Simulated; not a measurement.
# Simulated XPS, UPS and emission spectra of Rb2ThSi3O9

Wanted: projected DOS of Rb2ThSi3O9, weighted into photoemission and X-ray emission spectra, at several levels of theory. Spin–orbit coupling is left out of the bands unless a step names it.

Method: DFT, PBE, plane-wave PAW, default files, scalar-relativistic, in the first sound run; inputs show where later runs differ.

## (1) The starting structure

The structure is hexagonal, space group P6_3/m (No. 176). Conventional cell: a = 7.306 Å, b = 7.306 Å, c = 10.604 Å, α = 90.00°, β = 90.00°, γ = 120.00°. Nearest to Th lie 6 O at 2.30 Å. Nearest to Rb lie 12 O at 2.98 to 3.61 Å. Nearest to Si lie 4 O at 1.60 to 1.65 Å. Nearest to O lie 3 Si at 1.64 to 3.26 Å and 4 Rb at 3.45 to 3.61 Å. O has 1 Si at 1.60 Å and 1 Th at 2.30 Å and 2 Rb at 2.98 to 3.23 Å nearest. Farther neighbours and most contacts between anions are not listed.

## (2) Self-consistent run, DOS and bands

First the ground state, then the DOS by atom and shell, which the cross sections turn into spectra. The DOS is taken on a denser mesh than the density.

input.yaml reads:

```yaml
crystal:
  lattice:
    - [7.3064, 0.0, 0.0]
    - [-3.6532, 6.3275280102, 0.0]
    - [0.0, 0.0, 10.604]
  atoms:
    - { symbol: Th, position: [0.0, 0.0, 0.5] }
    - { symbol: Th, position: [0.0, 0.0, 0.0] }
    - { symbol: Rb, position: [0.6666666667, 0.3333333333, 0.44068] }
    - { symbol: Rb, position: [0.3333333333, 0.6666666667, 0.94068] }
    - { symbol: Rb, position: [0.3333333333, 0.6666666667, 0.55932] }
    - { symbol: Rb, position: [0.6666666667, 0.3333333333, 0.05932] }
    - { symbol: Si, position: [0.7325, 0.134, 0.75] }
    - { symbol: Si, position: [0.134, 0.4015, 0.25] }
    - { symbol: Si, position: [0.4015, 0.2675, 0.75] }
    - { symbol: Si, position: [0.2675, 0.866, 0.25] }
    - { symbol: Si, position: [0.866, 0.5985, 0.75] }
    - { symbol: Si, position: [0.5985, 0.7325, 0.25] }
    - { symbol: O, position: [0.4931, 0.1032, 0.75] }
    - { symbol: O, position: [0.1032, 0.6101, 0.25] }
    - { symbol: O, position: [0.6101, 0.5069, 0.75] }
    - { symbol: O, position: [0.5069, 0.8968, 0.25] }
    - { symbol: O, position: [0.8968, 0.3899, 0.75] }
    - { symbol: O, position: [0.3899, 0.4931, 0.25] }
    - { symbol: O, position: [0.032, 0.2746, 0.3776] }
    - { symbol: O, position: [0.2746, 0.2426, 0.8776] }
    - { symbol: O, position: [0.2426, 0.968, 0.3776] }
    - { symbol: O, position: [0.968, 0.7254, 0.8776] }
    - { symbol: O, position: [0.7254, 0.7574, 0.3776] }
    - { symbol: O, position: [0.7574, 0.032, 0.8776] }
    - { symbol: O, position: [0.968, 0.7254, 0.6224] }
    - { symbol: O, position: [0.7254, 0.7574, 0.1224] }
    - { symbol: O, position: [0.7574, 0.032, 0.6224] }
    - { symbol: O, position: [0.032, 0.2746, 0.1224] }
    - { symbol: O, position: [0.2746, 0.2426, 0.6224] }
    - { symbol: O, position: [0.2426, 0.968, 0.1224] }
kpoints:
  mp_grid: { grid: [3, 3, 2] }
  band_path:
    path:
      - [[0.0, 0.0, 0.0], [0.5, 0.0, 0.0], [0.333333, 0.333333, 0.0], [0.0, 0.0, 0.0], [0.0, 0.0, 0.5], [0.5, 0.0, 0.5], [0.333333, 0.333333, 0.5], [0.0, 0.0, 0.5]]
      - [[0.5, 0.0, 0.5], [0.5, 0.0, 0.0]]
      - [[0.333333, 0.333333, 0.5], [0.333333, 0.333333, 0.0]]
    npoints: 6
scf:
  occupations: { method: fermi_dirac, width: 0.02 }
  n_extra_bands: 40
hamiltonian:
  xc: pbe
  pseudopotentials: { kind: paw }
output:
  forces: true
  stress: true
  dos:
    projected:
      site_lists:
        Th1: [0, 1]
        Rb3: [2, 3, 4, 5]
        Si7: [6, 7, 8, 9, 10, 11]
        O13: [12, 13, 14, 15, 16, 17]
        O19: [18, 19, 20, 21, 22, 23, 24, 25, 26, 27, 28, 29]
    de: 0.05
    e_range: [-30, 12]
    nscf_kmesh: { grid: [6, 6, 4] }
  fatbands: true
```

Command:

```bash
dft run input.yaml --threads 4 --pin off --max-ram 8192MiB --backend cpu --events-out ev --progress --plain --runs-dir out
```

Numbers of over 12 decimals in the logs are rounded to 6 here.

What it wrote:

```text
Th: projections on atomic orbitals take those of the free atom [Xe 4f14 5d10] 5f0 6s2 6p6 6d2 7s2, of charge +0.00 (hamiltonian.pseudopotentials.projection_atoms); the dataset's partial waves leave at most 9.8e-5 of an orbital's norm unspanned inside its sphere
scf.n_extra_bands = 40 over 96 filled bands (N_el = 192.0): the run solves 136 bands
Engine: dft, aarch64-unknown-linux-gnu
Pseudopotentials: kind: paw
Pseudopotential: Th, paw, valence charge 12, recommended cutoff 420 eV (normal), Th.paw
Pseudopotential: Rb, paw, valence charge 9, recommended cutoff 420 eV (normal), Rb.paw
Pseudopotential: Si, paw, valence charge 4, recommended cutoff 420 eV (normal), Si.paw
Pseudopotential: O, paw, valence charge 6, recommended cutoff 420 eV (normal), O.paw
Functional definition: PBE
  parameter kappa = 0.804
  parameter beta = 0.066725
  exchange = pbe_x(kappa = kappa, mu = beta*pi^2/3)
  correlation = pbe_c(beta = beta)
Crystal: 30 atoms, lattice volume = 490.238 Å³
Basis set: ecut = 420 eV, 9551 PW (Γ), exchange–correlation on 100×100×144 points (8 copies of the dense FFT grid, shifted against one another)
Bands: 136, of which v1, the nominal top of the filled ones, is band 96 counted from 1 (95 counted from 0)
Symmetry: 12 space group operations
Space group: P63/m (ITA 176), of the structure as read, at distance tolerance 7.9e-5 Å
k-points: 6 of 18
Non-local potential: Th, projectors of the file, l = 0: 3, l = 1: 2, l = 2: 2, l = 3: 3
Non-local potential: Rb, projectors of the file, l = 0: 3, l = 1: 2, l = 2: 2
Non-local potential: Si, projectors of the file, l = 0: 2, l = 1: 2, l = 2: 2
Non-local potential: O, projectors of the file, l = 0: 2, l = 1: 2, l = 2: 1
PAW form: soft (Blöchl's): semilocal exchange-correlation on the pseudo side does not see the compensation charge
PAW one-centre angular grid: Th, 590 points (default); XC on 64 Gauss nodes
PAW one-centre angular grid: Rb, 110 points (default); XC on 64 Gauss nodes
PAW one-centre angular grid: Si, 110 points (default); XC on 64 Gauss nodes
PAW one-centre angular grid: O, 110 points (default); XC on 64 Gauss nodes
Initial density: superposition of atomic densities (neutral atoms: chi_scale 0, normalization atom), corrected by the library's trained network
Initial wavefunctions: pseudopotential atomic-orbital guess
Functional: x = pbe(κ = 0.804, μ = 0.219515), c = pbe(β = 0.066725)
SCF iter   1: F=—  HF=-53607.168345 eV  |F-HF|=—  |Δ(HF+E_count)|=         —  Δρ=1.79e-3  dr2=1.20e-2  ethr=1.77e-3  ⟨swp⟩=6.0  Hψ=3692  notcnv=0  defer=83
preconditioner: auto → Resta (q_TF=auto, 2.334 Å⁻¹)  ε∞=3.4  [insulator: Δε(μ)=4.657 eV  Ē_g=14.408 eV  σ=0.020 eV  W_gap=1.00  n_scr=108 (ndim 8)  ℏωp=22.5 eV  f_vac=0.088  D(μ)=0.00/eV (n_scr^D=0)  ε∞_Penn≈3.4]
SCF iter   2: F=—  HF=-53607.175859 eV  |F-HF|=—  |Δ(HF+E_count)|=   7.51e-3  Δρ=8.48e-4  dr2=2.43e-3  ethr=6.25e-6  ⟨swp⟩=2.8  Hψ=1556  notcnv=0  defer=179
SCF iter   3: F=—  HF=-53607.177798 eV  |F-HF|=—  |Δ(HF+E_count)|=   1.94e-3  Δρ=3.04e-4  dr2=4.61e-4  ethr=1.26e-6  ⟨swp⟩=2.2  Hψ=953  notcnv=0  defer=179
SCF iter   4: F=—  HF=-53607.177997 eV  |F-HF|=—  |Δ(HF+E_count)|=   1.98e-4  Δρ=1.05e-4  dr2=6.70e-5  ethr=2.40e-7  ⟨swp⟩=2.0  Hψ=1019  notcnv=0  defer=179
SCF iter   5: F=—  HF=-53607.177797 eV  |F-HF|=—  |Δ(HF+E_count)|=   2.00e-4  Δρ=4.60e-5  dr2=1.25e-5  ethr=3.49e-8  ⟨swp⟩=2.0  Hψ=1050  notcnv=0  defer=183
SCF iter   6: F=—  HF=-53607.177801 eV  |F-HF|=—  |Δ(HF+E_count)|=   3.82e-6  Δρ=1.16e-5  dr2=8.41e-7  ethr=6.49e-9  ⟨swp⟩=2.0  Hψ=1005  notcnv=0  defer=183
SCF iter   7: F=—  HF=-53607.177801 eV  |F-HF|=—  |Δ(HF+E_count)|=   4.23e-7  Δρ=6.89e-6  dr2=1.95e-7  ethr=4.38e-10  ⟨swp⟩=2.0  Hψ=1147  notcnv=0  defer=183
SCF iter   8: F=-53607.177801 eV  HF=-53607.177801 eV  |F-HF|=7.57e-10  |Δ(HF+E_count)|=   2.92e-8  Δρ=2.13e-6  dr2=2.45e-8  ethr=5.21e-11  ⟨swp⟩=12.5  Hψ=4561  notcnv=0
SCF 1 converged in 8 iterations: F = -53607.177801 eV  dr2 = 2.45e-8
  greatest PAW one-centre occupation: 0.980 electrons in one spin orbital (limit 2), on the Th atom at site 1 (counted from 0), in its partial waves of l = 0
NSCF: frozen V_eff on 57 k-points
NSCF: frozen V_eff on 24 k-points
SCF converged after 8 iterations
Free energy (F): -53607.177801 eV
Harris-Foulkes:  -53607.177801 eV  (|F-HF|=7.57e-10)
Internal energy: -53607.177801 eV  (E = F + TS)
E sigma→0 (E₀):  -53607.177801 eV
Fermi energy:    6.860311 eV
--- Per-component energies (eV) ---
  E_band       = -748.462175
  E_kinetic    = 4710.533095
  E_local      = -11636.565770  (includes V_loc(G=0)·N_el)
  E_nonlocal   = 2020.825203
  E_hartree    = 3989.383090
  E_xc         = -2984.329839
  E_vxc        = -2909.801557  (∫ρ·V_xc dr)
  E_paw        = -40502.924375  (= ΣΔE_a)
  E_vpaw       = -912.267869  (= ΣTr[D̂ρ^β])
  E_aug_tail   = 0.045669  (compensation charges beyond the density's cutoff)
  E_ewald      = -9204.144873
  E_smearing   = -0.000000  (= −TS)
  E_closure    = -0.000000  (closes the sum)
  Σ components = -53607.177801   (vs F -53607.177801, Δ=0.00e0)
--- Forces (eV/Å), atoms counted from 1 ---
  atom   1  Th     0.00000000    -0.00000000     0.00000000
  atom   2  Th     0.00000000    -0.00000000     0.00000000
  atom   3  Rb     0.00000000     0.00000000     0.00931610
  atom   4  Rb    -0.00000000     0.00000000     0.00931610
  atom   5  Rb    -0.00000000     0.00000000    -0.00931610
  atom   6  Rb     0.00000000     0.00000000    -0.00931610
  atom   7  Si    -0.06832445     0.02975442     0.00000000
  atom   8  Si    -0.00839414     0.07404792     0.00000000
  atom   9  Si     0.05993031     0.04429349     0.00000000
  atom  10  Si     0.06832445    -0.02975442     0.00000000
  atom  11  Si     0.00839414    -0.07404792     0.00000000
  atom  12  Si    -0.05993031    -0.04429349     0.00000000
  atom  13  O     -0.10959940    -0.52394212     0.00000000
  atom  14  O     -0.50854689    -0.16705520     0.00000000
  atom  15  O     -0.39894749     0.35688692     0.00000000
  atom  16  O      0.10959940     0.52394212     0.00000000
  atom  17  O      0.50854689     0.16705520     0.00000000
  atom  18  O      0.39894749    -0.35688692     0.00000000
  atom  19  O     -0.17692165    -0.31246092     0.57638849
  atom  20  O     -0.35905992    -0.00301182     0.57638849
  atom  21  O     -0.18213827     0.30944910     0.57638849
  atom  22  O      0.17692165     0.31246092     0.57638849
  atom  23  O      0.35905992     0.00301182     0.57638849
  atom  24  O      0.18213827    -0.30944910     0.57638849
  atom  25  O      0.17692165     0.31246092    -0.57638849
  atom  26  O      0.35905992     0.00301182    -0.57638849
  atom  27  O      0.18213827    -0.30944910    -0.57638849
  atom  28  O     -0.17692165    -0.31246092    -0.57638849
  atom  29  O     -0.35905992    -0.00301182    -0.57638849
  atom  30  O     -0.18213827     0.30944910    -0.57638849
  max |Σ_I F_I| component: 5.55e-16 eV/Å
--- Stress (GPa, compression-positive) ---
        4.438895      -0.000000      -0.000000
        0.000000       4.438895      -0.000000
       -0.000000      -0.000000       5.201812
  P = ⅓ Tr σ = 4.6932 GPa (46.932 kbar)
--- Band table (eV; the first three rows and the last of 6) ---
  k-point 0: bands = [... 92 lower, 4.1830, 4.4353, 4.4353, 4.4419, 9.1731, 10.2412, 10.3611, 10.5617, ... 36 higher]
  k-point 1: bands = [... 92 lower, 4.1601, 4.1601, 4.3146, 4.3146, 9.8636, 9.8636, 10.2989, 10.2989, ... 36 higher]
  k-point 2: bands = [... 92 lower, 4.1717, 4.3643, 4.4007, 4.5061, 9.9033, 10.2070, 10.3487, 10.5601, ... 36 higher]
  k-point 5: bands = [... 92 lower, 4.2474, 4.2474, 4.3076, 4.3076, 10.2647, 10.2647, 10.6443, 10.6443, ... 36 higher]
```

Wall time 1.7 min (4 threads of Arm Neoverse V2, shared host); peak memory 2.7 GiB.

The column dr2 measures how far the density is from self-consistency, as an energy; F and HF (Harris–Foulkes) agree once it is small.

Numbers from this step:

```yaml
free_energy: -53607.1778 eV
fermi_energy: 6.860 eV
symmetry_operations: 12
pressure: 4.693 GPa
gap_on_the_k_mesh: 4.667 eV
zero_of_energy: valence-band maximum
share_of_occupied_states_in_no_projected_shell: 0.008 of the occupied states in the window
gap_on_the_path: 4.652 eV
least_direct_gap_on_the_path: 4.731 eV
valence_top_on_path: 0.0153 eV
```

Electronic bands along the path, in eV, zero at the valence-band maximum; v1 is the highest filled band, c1 the lowest empty one:

| point | v4 | v3 | v2 | v1 | c1 | c2 | c3 | c4 |
| --- | --- | --- | --- | --- | --- | --- | --- | --- |
| Γ | -0.32 | -0.07 | -0.07 | -0.06 | 4.67 | 5.74 | 5.86 | 6.06 |
| halfway | -0.36 | -0.12 | -0.09 | -0.02 | 5.11 | 5.71 | 5.85 | 6.05 |
| M | -0.27 | -0.17 | -0.12 | 0.01 | 5.69 | 5.84 | 5.90 | 6.08 |
| halfway | -0.33 | -0.14 | -0.12 | 0.01 | 5.69 | 5.84 | 5.96 | 6.08 |
| K | -0.42 | -0.11 | -0.11 | 0.00 | 5.68 | 5.84 | 6.08 | 6.08 |
| halfway | -0.34 | -0.13 | -0.10 | -0.01 | 5.24 | 5.71 | 5.84 | 6.05 |
| Γ | -0.32 | -0.07 | -0.07 | -0.06 | 4.67 | 5.74 | 5.86 | 6.06 |
| halfway | -0.28 | -0.15 | -0.15 | -0.10 | 4.85 | 5.75 | 5.84 | 6.04 |
| A | -0.35 | -0.35 | -0.19 | -0.19 | 5.36 | 5.36 | 5.79 | 5.79 |
| halfway | -0.28 | -0.28 | -0.19 | -0.19 | 5.70 | 5.70 | 5.78 | 5.78 |
| L | -0.26 | -0.26 | -0.19 | -0.19 | 5.76 | 5.76 | 6.13 | 6.13 |
| halfway | -0.26 | -0.26 | -0.19 | -0.19 | 5.76 | 5.76 | 6.13 | 6.13 |
| H | -0.26 | -0.26 | -0.20 | -0.20 | 5.76 | 5.76 | 6.14 | 6.14 |
| halfway | -0.27 | -0.27 | -0.19 | -0.19 | 5.76 | 5.76 | 5.82 | 5.82 |
| A | -0.35 | -0.35 | -0.19 | -0.19 | 5.36 | 5.36 | 5.79 | 5.79 |
| jump to L | -0.26 | -0.26 | -0.19 | -0.19 | 5.76 | 5.76 | 6.13 | 6.13 |
| halfway | -0.27 | -0.19 | -0.16 | -0.05 | 5.71 | 5.81 | 6.01 | 6.10 |
| M | -0.27 | -0.17 | -0.12 | 0.01 | 5.69 | 5.84 | 5.90 | 6.08 |
| jump to H | -0.26 | -0.26 | -0.20 | -0.20 | 5.76 | 5.76 | 6.14 | 6.14 |
| halfway | -0.36 | -0.16 | -0.16 | -0.06 | 5.71 | 5.81 | 6.09 | 6.11 |
| K | -0.42 | -0.11 | -0.11 | 0.00 | 5.68 | 5.84 | 6.08 | 6.08 |

Of the projections kept (Th s, Th d, Th f, Rb s, Rb p, Si s, Si p, O s, O p, not projected), the largest for each band there; the rest of the weight can lie on other orbitals:

| point | v4 | v3 | v2 | v1 | c1 | c2 | c3 | c4 |
| --- | --- | --- | --- | --- | --- | --- | --- | --- |
| Γ | O p 0.96 | O p 0.94 | O p 0.94 | O p 0.95 | Rb s 0.62 | Th f 0.96 | Th f 0.99 | Th f 0.83 |
| M | O p 0.92 | O p 0.98 | O p 0.98 | O p 0.95 | Th f 0.94 | Th f 0.98 | Rb s 0.42 | Th f 0.91 |
| K | O p 0.93 | O p 0.97 | O p 0.97 | O p 0.96 | Th f 0.93 | Th f 0.98 | Th f 0.58 | Th f 0.58 |
| Γ | O p 0.96 | O p 0.94 | O p 0.94 | O p 0.95 | Rb s 0.62 | Th f 0.96 | Th f 0.99 | Th f 0.83 |
| A | O p 0.92 | O p 0.92 | O p 0.95 | O p 0.95 | Rb s 0.60 | Rb s 0.60 | Th f 0.97 | Th f 0.97 |
| L | O p 0.95 | O p 0.95 | O p 0.95 | O p 0.95 | Th f 0.95 | Th f 0.95 | Th f 0.88 | Th f 0.88 |

The DOS has structure finer than the step of the table below, so its rows give means over 2 eV, whole bins alone (the curve runs from -26.1 to 8.54 eV). Peaks (eV: height): total -24.6: 80, -17.4: 71.4, -8.7: 130, 6.1: 75.0; O 2p -2.3: 36.3, -1.6: 36.6, -0.9: 41.5, -0.2: 37.4; Rb 4p -8.9: 38.9, -8.7: 126; Si 3p -18.2: 5.69, -17.4: 8.47, -16.6: 5.10, -5.6: 8.41; Th 6d -16.6: 2.61, 6.8: 11.1, 7.1: 15.3, 7.5: 5.80.

* holds the states left over by the projection beside any projected weight of its own. Table of DOS by E, zero at the valence-band maximum; means over each step; 7 of 14 lines; values in states/eV/cell:

| E (eV) | total | O 2p | Rb 4p | Si 3p | Th 6d | O 2s | Rb 5p* |
| --- | --- | --- | --- | --- | --- | --- | --- |
| -24 | 4.00 | 0.00567 | 0 | 0.0291 | 0.00985 | 6.2e-4 | 0 |
| -22 | 0 | 0 | 0 | 0 | 0 | 0 | 0 |
| -20 | 2.00 | 0.0526 | 4.1e-4 | 0.123 | 0.0146 | 1.27 | 0 |
| -18 | 10.1 | 0.125 | 0.00388 | 1.14 | 0.0387 | 6.97 | 0 |
| -16 | 5.91 | 0.0826 | 0.00311 | 0.696 | 0.320 | 4.48 | 0 |
| -14 | 6.00 | 0.637 | 0.00239 | 0.155 | 0.00100 | 0.869 | 0 |
| -12 | 0 | 0 | 0 | 0 | 0 | 0 | 0 |
| -10 | 0 | 0 | 0 | 0 | 0 | 0 | 0 |
| -8 | 15.5 | 2.44 | 11.7 | 0.271 | 0.0621 | 0.272 | 0.0377 |
| -6 | 2.53 | 1.86 | 0 | 0.474 | 0.00893 | 0.0410 | 0.0419 |
| -4 | 12.3 | 9.15 | 0 | 1.27 | 0.498 | 0.621 | 0.178 |
| -2 | 23.6 | 20.6 | 0 | 0.642 | 0.754 | 0.291 | 0.525 |
| 0 | 12.1 | 11.2 | 0 | 0.114 | 0.107 | 0.0357 | 0.185 |
| 2 | 0 | 0 | 0 | 0 | 0 | 0 | 0 |
| 4 | 0.0547 | 0.00119 | 0 | 3.1e-4 | 3.4e-4 | 0.0110 | 0.00175 |
| 6 | 18.6 | 0.848 | 0 | 0.552 | 1.71 | 0.451 | 1.16 |

Sums over each group's atoms; a table of it gives point samples, which can step over narrow peaks. Table of DOS of the group by E, zero at the valence-band maximum; 7 of 14 lines; values in states/eV:

| E (eV) | O19: O 2p | O13: O 2p | Rb3: Rb 4p | Si7: Si 3p | Th1: Th 6d | Si7: Si 3s | O19: O 2s |
| --- | --- | --- | --- | --- | --- | --- | --- |
| -18 | 0 | 0 | 0 | 0 | 0 | 0 | 0 |
| -17 | 0.0568 | 0.0153 | 0.00120 | 0.404 | 0.242 | 0.145 | 2.35 |
| -16 | 0 | 0 | 0 | 0 | 0 | 0 | 0 |
| -15 | 0 | 0 | 0 | 0 | 0 | 0 | 0 |
| -14 | 0 | 0 | 0 | 0 | 0 | 0 | 0 |
| -13 | 0 | 0 | 0 | 0 | 0 | 0 | 0 |
| -12 | 0 | 0 | 0 | 0 | 0 | 0 | 0 |
| -11 | 0 | 0 | 0 | 0 | 0 | 0 | 0 |
| -10 | 0 | 0 | 0 | 0 | 0 | 0 | 0 |
| -9 | 0.00223 | 0.00298 | 0 | 0.00590 | 2.7e-4 | 2.4e-4 | 0.00105 |
| -8 | 0 | 0 | 0 | 0 | 0 | 0 | 0 |
| -7 | 1.38 | 9.51 | 0 | 1.09 | 0.0686 | 2.68 | 1.14 |
| -6 | 0 | 0 | 0 | 0 | 0 | 0 | 0 |
| -5 | 0 | 0 | 0 | 0 | 0 | 0 | 0 |
| -4 | 6.02 | 2.65 | 0 | 1.52 | 0.670 | 0.136 | 0.354 |
| -3 | 14.6 | 7.12 | 0 | 2.51 | 0.333 | 0.225 | 1.31 |
| -2 | 13.2 | 7.84 | 0 | 0.644 | 0.725 | 0.0222 | 0.159 |
| -1 | 11.1 | 1.79 | 0 | 0.248 | 0.252 | 0.0102 | 0.0297 |
| 0 | 5.24 | 1.42 | 0 | 0.0163 | 0.0285 | 2.1e-4 | 0.00298 |
| 1 | 0 | 0 | 0 | 0 | 0 | 0 | 0 |
| 2 | 0 | 0 | 0 | 0 | 0 | 0 | 0 |
| 3 | 0 | 0 | 0 | 0 | 0 | 0 | 0 |
| 4 | 0 | 0 | 0 | 0 | 0 | 0 | 0 |
| 5 | 0.0118 | 0.00615 | 0 | 0.00519 | 0.00425 | 0.0184 | 0.0813 |
| 6 | 0.243 | 0.120 | 0 | 0.432 | 0.127 | 0.104 | 0.219 |
| 7 | 1.64 | 0.170 | 0 | 1.04 | 9.87 | 0.520 | 0.409 |
| 8 | 0.569 | 0.299 | 0 | 2.12 | 0.919 | 0.873 | 0.622 |

This run's widths, added to any smearing of the DOS itself: Gaussian 0.15 eV, Lorentzian 0.2 eV. Intensity against binding energy, zero at the valence-band maximum; values in % of the maximum within 13 eV:

| binding energy (eV) | 21.2 eV | 100 eV | 900 eV | 1486.7 eV | 5950 eV |
| --- | --- | --- | --- | --- | --- |
| -1 | 1.88 | 1.91 | 0.216 | 0.145 | 0.0834 |
| 0 | 34.4 | 34.5 | 3.06 | 1.82 | 0.690 |
| 1 | 69.6 | 70.8 | 7.77 | 5.04 | 2.17 |
| 2 | 77.1 | 75.9 | 7.69 | 4.99 | 2.85 |
| 3 | 44.6 | 47.8 | 6.55 | 4.42 | 2.29 |
| 4 | 39.8 | 39.7 | 4.90 | 3.40 | 2.57 |
| 5 | 4.51 | 4.70 | 0.716 | 0.526 | 0.411 |
| 6 | 3.26 | 3.52 | 0.615 | 0.473 | 0.383 |
| 7 | 25.1 | 29.1 | 5.83 | 4.39 | 3.35 |
| 8 | - | 2.32 | 4.02 | 3.97 | 3.96 |
| 9 | - | 7.00 | 24.2 | 24.2 | 24.2 |
| 10 | - | 0.598 | 1.04 | 1.03 | 1.10 |
| 11 | - | 0.417 | 0.449 | 0.447 | 0.600 |
| 12 | - | 0.556 | 0.475 | 0.498 | 0.970 |
| 13 | - | 5.40 | 4.57 | 5.23 | 13.5 |
| 14 | - | 2.05 | 1.68 | 1.88 | 4.69 |
| 15 | - | 0.866 | 0.605 | 0.555 | 0.878 |
| 16 | - | 3.12 | 2.01 | 1.60 | 1.45 |
| 17 | - | 25.0 | 16.2 | 12.8 | 11.4 |
| 18 | - | 22.3 | 14.4 | 11.2 | 9.13 |
| 19 | - | 7.54 | 4.92 | 3.84 | 2.98 |
| 20 | - | 0.944 | 0.629 | 0.508 | 0.477 |
| 21 | - | 0.346 | 0.253 | 0.219 | 0.269 |
| 22 | - | 0.228 | 0.207 | 0.197 | 0.307 |
| 23 | - | 0.237 | 0.323 | 0.341 | 0.642 |
| 24 | - | 1.03 | 2.16 | 2.42 | 4.99 |
| 25 | - | 1.30 | 2.81 | 3.15 | 6.53 |
| 26 | - | 0.179 | 0.302 | 0.330 | 0.659 |

Maxima picked by a test of local sharpness, so broad peaks and shoulders can be missing; peaks within 0.45 eV of a curve's cut are left out. Valence peaks, by row, the first 40 of 59 rows:

| photon energy (eV) | binding energy (eV) | height (% of the maximum within 13 eV) | main shell | its share (%) |
| --- | --- | --- | --- | --- |
| 21.2 | 7.13 | 35.25 | O 2p | 96.23 |
| 21.2 | 5.58 | 26.17 | O 2p | 97.55 |
| 21.2 | 4.28 | 48.71 | O 2p | 93.53 |
| 21.2 | 3.88 | 39.68 | O 2p | 89.99 |
| 21.2 | 3.48 | 32.96 | O 2p | 93.65 |
| 21.2 | 3.03 | 46.65 | O 2p | 95.63 |
| 21.2 | 2.23 | 78.33 | O 2p | 93.07 |
| 21.2 | 1.58 | 100 | O 2p | 95.68 |
| 21.2 | 0.8301 | 80.5 | O 2p | 97.3 |
| 21.2 | 0.2801 | 67.26 | O 2p | 97.46 |
| 100 | 18.18 | 46.62 | O 2s | 87.81 |
| 100 | 17.38 | 66.5 | O 2s | 86.9 |
| 100 | 16.63 | 45.54 | O 2s | 92.13 |
| 100 | 13.38 | 30.71 | Th 6p | 43.24 |
| 100 | 8.63 | 27.65 | Rb 4p | 88.56 |
| 100 | 7.13 | 40.63 | O 2p | 82.96 |
| 100 | 5.58 | 27.38 | O 2p | 92.64 |
| 100 | 4.28 | 51.31 | O 2p | 88.21 |
| 100 | 3.48 | 35.04 | O 2p | 87.5 |
| 100 | 3.03 | 50.13 | O 2p | 88.41 |
| 100 | 2.23 | 75.48 | O 2p | 95.94 |
| 100 | 1.58 | 100 | O 2p | 95.05 |
| 100 | 0.8301 | 82.19 | O 2p | 94.67 |
| 100 | 0.2801 | 67.81 | O 2p | 96.04 |
| 900 | 24.53 | 44.3 | Rb 4s | 99.61 |
| 900 | 19.23 | 14.99 | O 2s | 83.08 |
| 900 | 18.18 | 30 | O 2s | 87.26 |
| 900 | 17.38 | 44.79 | O 2s | 82.5 |
| 900 | 16.63 | 28.91 | O 2s | 92.8 |
| 900 | 13.38 | 26.1 | Th 6p | 72.81 |
| 900 | 8.63 | 100 | Rb 4p | 99.37 |
| 900 | 7.13 | 8.049 | Si 3s | 29.36 |
| 900 | 4.28 | 6.808 | O 2p | 42.21 |
| 900 | 3.48 | 5.067 | O 2p | 38.42 |
| 900 | 3.03 | 6.931 | O 2p | 40.6 |
| 900 | 1.53 | 10.42 | O 2p | 57.45 |
| 900 | 0.8301 | 8.81 | O 2p | 56.08 |
| 900 | 0.3301 | 6.688 | O 2p | 60.76 |
| 1487 | 24.53 | 49.88 | Rb 4s | 99.68 |
| 1487 | 19.23 | 11.65 | O 2s | 80.16 |

(Part 1 of 4 ends here.)

[Logs are printed without paths, hosts, clocks, repeated set-up lines and the standing remarks that a program may print on its own settings, such as how far it seeks lower states.]

[Hosts, paths, dates, database ids (printed as entryN), source tags and the programs' standing remarks are cut or masked in the printed files.]

[Maps of the electrostatic potential energy from the program leave out the sawtooth potential of an applied field or a dipole correction, so their vacuum need not be flat; work functions include it.]

[Peak lists hold at most the 14 tallest peaks of each spectrum; further lines can be left out.]
